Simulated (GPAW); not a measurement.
# Bi2Te3 (Tellurobismuthite): changed settings of a GW run in GPAW

A base run on Bi2Te3 (Tellurobismuthite), then changed inputs.

Program: GPAW 26.7.0. Level of theory: LDA and many-body steps on it, plane waves. Results are calculated unless marked as measured.

### 1. The structure

The structure is trigonal, space group R-3m (No. 166). The conventional cell has a = 4.386 Å, b = 4.386 Å, c = 30.497 Å, α = 90.00°, β = 90.00°, γ = 120.00°. Nearest to Bi lie 6 Te at 3.07 to 3.25 Å. Te has 6 Bi at 3.25 Å nearest. Nearest to Te lie 3 Bi at 3.07 Å. Farther neighbours and most contacts between anions are not listed.

As a file:

```xyz
5
Lattice="2.1930 1.2661 10.1657 -2.1930 1.2661 10.1657 0.0000 -2.5323 10.1657" Properties=species:S:1:pos:R:3 pbc="T T T"
Bi    0.0000    0.0000   12.1988
Bi    0.0000    0.0000   18.2982
Te    0.0000    0.0000    0.0000
Te    0.0000    0.0000    6.3891
Te    0.0000    0.0000   24.1079
```

The cell and positions come from the Crystallography Open Database and are kept as given unless a step says otherwise. Spin-orbit coupling is left out unless a step names it.

### 2. Base

This step: GPAW 26.7.0; G0W0 on LDA, plane waves, PAW.

Now the one-shot GW correction: screening in the RPA, then the self-energy of the levels asked for.

run.py

```python
import json
import numpy as np
from gpaw.mpi import world
from gpaw.response.g0w0 import G0W0

gw = G0W0('full.gpw',
    filename='gw',
    kpts=[0],
    bands=(22, 26),
    ecut=39,
    nbands=93,
    integrate_gamma='WS',
    ppa=True)
gw.calculate()
res = {mode: {k: v for k, v in r.items() if k != 'sigma_eskwn'}
       for mode, r in gw.all_results.items()}

if world.rank == 0:
    with open('result.json', 'w') as f:
        json.dump(res, f, default=lambda x: x.tolist())
```

Launch:

```sh
$ mpirun -n 4 gpaw python run.py
```

Numbers of over 12 decimals in the logs are rounded to 6 here.

What it wrote:

```text
Using integrator: PointIntegrator
FrequencyGridDescriptor(from 0.000+0.000j to 0.000+27.211j eV, 2 points)
Nonperiodic BCs:  [False False False]
Using integrator: PointIntegrator
FrequencyGridDescriptor(from 0.000+0.000j to 0.000+27.211j eV, 2 points)
Nonperiodic BCs:  [False False False]
  ___  _ _ _
 |   || | | |
 | | || | | |
 |__ ||_____|
 |___|

BZ k-points: Symmetries present (total): 12

  [... matrices ...]
64 k-points: 4 x 4 x 4 Monkhorst-Pack grid + [1/8,1/8,1/8]
13 k-points in the irreducible part of the Brillouin zone
       k-points in crystal coordinates                weights
   0:     0.00000000    0.00000000    0.00000000          1/64
   1:     0.25000000    0.00000000   -0.25000000          6/64
   2:     0.25000000    0.00000000    0.00000000          6/64
   3:     0.25000000    0.25000000   -0.25000000          6/64
   4:     0.25000000    0.25000000    0.00000000          6/64
   5:     0.25000000    0.25000000    0.25000000          2/64
   6:     0.50000000    0.00000000    0.00000000          3/64
   7:     0.50000000    0.25000000   -0.25000000          6/64
   8:     0.50000000    0.25000000    0.00000000         12/64
   9:     0.50000000    0.25000000    0.25000000          6/64
          ...
  12:     0.50000000    0.50000000    0.50000000          1/64

Distributing spins, k-points and bands (1 x 1 x 4) over 4 processes
Number of blocks: 1

Quasi particle states:
k-points (IBZ indices): [0]
Band range: (22, 26)
  [... matrices ...]
Computational parameters:
Plane wave cut-off: 39 eV
Number of bands: 93
Coulomb cutoff: None
Broadening: 0.1 eV

fxc modes: GW
Kernel: RPA
Using Godby-Needs plasmon-pole approximation:
  Fitting energy: i*E0, E0 = 1.000 Hartree
Summing all q:

Calculating screened Coulomb potential
No Coulomb truncation
FrequencyGridDescriptor(from 0.000+0.000j to 0.000+27.211j eV, 2 points)
Removing empty qpoint cache files...

Calculating chi0 body with:
    Ground state adapter containing:
    Number of spins: 1
    Number of kpoints: 64
    Number of irreducible kpoints: 13
    Number of completely occupied states: 24
    Number of partially occupied states: 24
    Occupied states memory: 57.6650390625 M / cpu

    Linear response parametrization:
    q_c: [0.0, 0.0, 0.0]
    Number of frequency points: 2
    Planewave cutoff: 39.0
    Number of bands: 93
    Number of planewaves: 95
    Broadening (eta): 1e-06
    comm.size: 4
    kncomm.size: 4
    blockcomm.size: 1

    Memory estimate of potentially large arrays:
        chi0_wGG: 0.275421 M / cpu
Integrating chi0 body.

Symmetries of q_c:
    Direct symmetries (Uq -> q): 12
    Indirect symmetries (TUq -> q): 0
In total 12 allowed symmetries.

  [... matrices ...]
13 groups of equivalent kpoints. 79.6875% reduction.

Integral kind: response function
Integrating chi0 head and wings.

Symmetries of q_c:
    Direct symmetries (Uq -> q): 12
    Indirect symmetries (TUq -> q): 0
In total 12 allowed symmetries.

  [... matrices ...]
13 groups of equivalent kpoints. 79.6875% reduction.

Integral kind: response function wings

Calculating chi0 body with:
    Ground state adapter containing:
    Number of spins: 1
    Number of kpoints: 64
    Number of irreducible kpoints: 13
    Number of completely occupied states: 24
    Number of partially occupied states: 24
    Occupied states memory: 57.6650390625 M / cpu

[... the further q-points ...]

Results:
f:      Occupation numbers
eps:     KS-eigenvalues [eV]
vxc:     KS vxc [eV]
exx:     Exact exchange [eV]
sigma:   Self-energies [eV]
dsigma:  Self-energy derivatives
Z:       Renormalization factors
qp:      QP-energies [eV]

k-point 0 (0): (0.000, 0.000, 0.000)                GW
band       f     eps     vxc     exx   sigma  dsigma       Z      qp
                                                                   GW
  22   1.000   4.805 -14.255 -15.287   1.711  -0.283   0.779   5.333
  23   1.000   5.661 -14.710 -14.564   0.827  -0.270   0.788   6.427
  24   0.000   5.844 -13.244 -10.083  -2.120  -0.255   0.797   6.673
  25   0.000   6.267 -13.244 -10.110  -2.138  -0.264   0.791   7.055
```

The job ended after 12 min (4 MPI ranks of Arm Neoverse V1, shared host; peak memory 5.9 GiB; 49 min of CPU time).

This step gave:

```
G0W0 gap on the points computed              : 0.2454 eV
least direct G0W0 gap on the computed points : 0.2454 eV
Z at the valence top                         : 0.7876
Z at the conduction bottom                   : 0.7965
starting gap on the mesh                     : 0.1822 eV
k of the valence top                         : 0, 0, 0
k of the conduction bottom                   : 0, 0, 0
```

The gap on the mesh goes from 0.18 eV to 0.25 eV, a correction of +0.06 eV.

### 3. Point outside the list

Edit run.py of step 2 so:

```diff
@@ -7,6 +7,6 @@
     filename='gw',
-    kpts=[0],
+    kpts=[18],
     bands=(22, 26),
-    ecut=39,
-    nbands=93,
+    ecut=52,
+    nbands=144,
     integrate_gamma='WS',
```

Launch:

```sh
$ mpirun -n 4 gpaw python run.py
```

What it wrote:

```text
Using integrator: PointIntegrator
FrequencyGridDescriptor(from 0.000+0.000j to 0.000+27.211j eV, 2 points)
Nonperiodic BCs:  [False False False]
Using integrator: PointIntegrator
FrequencyGridDescriptor(from 0.000+0.000j to 0.000+27.211j eV, 2 points)
Nonperiodic BCs:  [False False False]
  ___  _ _ _
 |   || | | |
 | | || | | |
 |__ ||_____|
 |___|

--- the script ended with ---
IndexError: index 18 is out of bounds for axis 0 with size 13
```

It took 12 s on 4 MPI ranks; peak memory 0.91 GiB.

The run stopped with an error after 12 s.

The program's words: IndexError: index 18 is out of bounds for axis 0 with size 13

The fault put into this input: point outside the list.

### 4. The runs together

Times are wall times on 4 MPI ranks of Arm Neoverse V1, shared host, good to a factor of about two.

| run | mesh | bands | screening cutoff (eV) | DFT gap (eV) | gap on the mesh (eV) | direct (eV) | time |
| --- | --- | --- | --- | --- | --- | --- | --- |
| base | 4×4×4 | 93 | 39 | 0.182 | 0.245 | 0.245 | 12 min |

### 5. Results

```yaml
base: 0.245 eV
known_limits: not at the basis limit; model gap, bands may invert with spin-orbit coupling; no spin-orbit coupling
```

**Reading.** Bands and cutoff are finite, so the gap is not at the basis limit. The miss can reach some tenths of an eV and take either sign; the mesh is an error of its own. These stock PAW sets were not made for GW; the filled d or f shell of Te lies in the frozen core, which bears on start and correction. In the G0W0 run levels were corrected at 1 k point alone, so a gap called «on the mesh» is the least over those, and an edge elsewhere would be missed. Mesh or cutoff lie under what a gap needs, so these runs test behaviour and cost; their gaps are not to be quoted. Where an edge is built on 6p states of lead, bismuth or thallium, scalar-relativistic gaps usually stand too wide, by a few tenths to over one eV. With atoms this heavy and so narrow a gap, spin-orbit coupling can invert the bands. These scalar-relativistic gaps are then model values, not to be set against experiment, and a spin-orbit change taken from DFT can't simply be added.

[Paths, hosts, dates, memory and timing lines, banners, echoed tables and standing remarks are left out of the program output.]

[Logs are printed without paths, hosts, clocks, repeated set-up lines and the standing remarks that a program may print on its own settings, such as how far it seeks lower states.]

[Runs of the session that timed out or met a known fault of the program may be left out.]

[Hosts, paths, dates, database ids (printed as entryN), source tags and the programs' standing remarks are cut or masked in the printed files.]
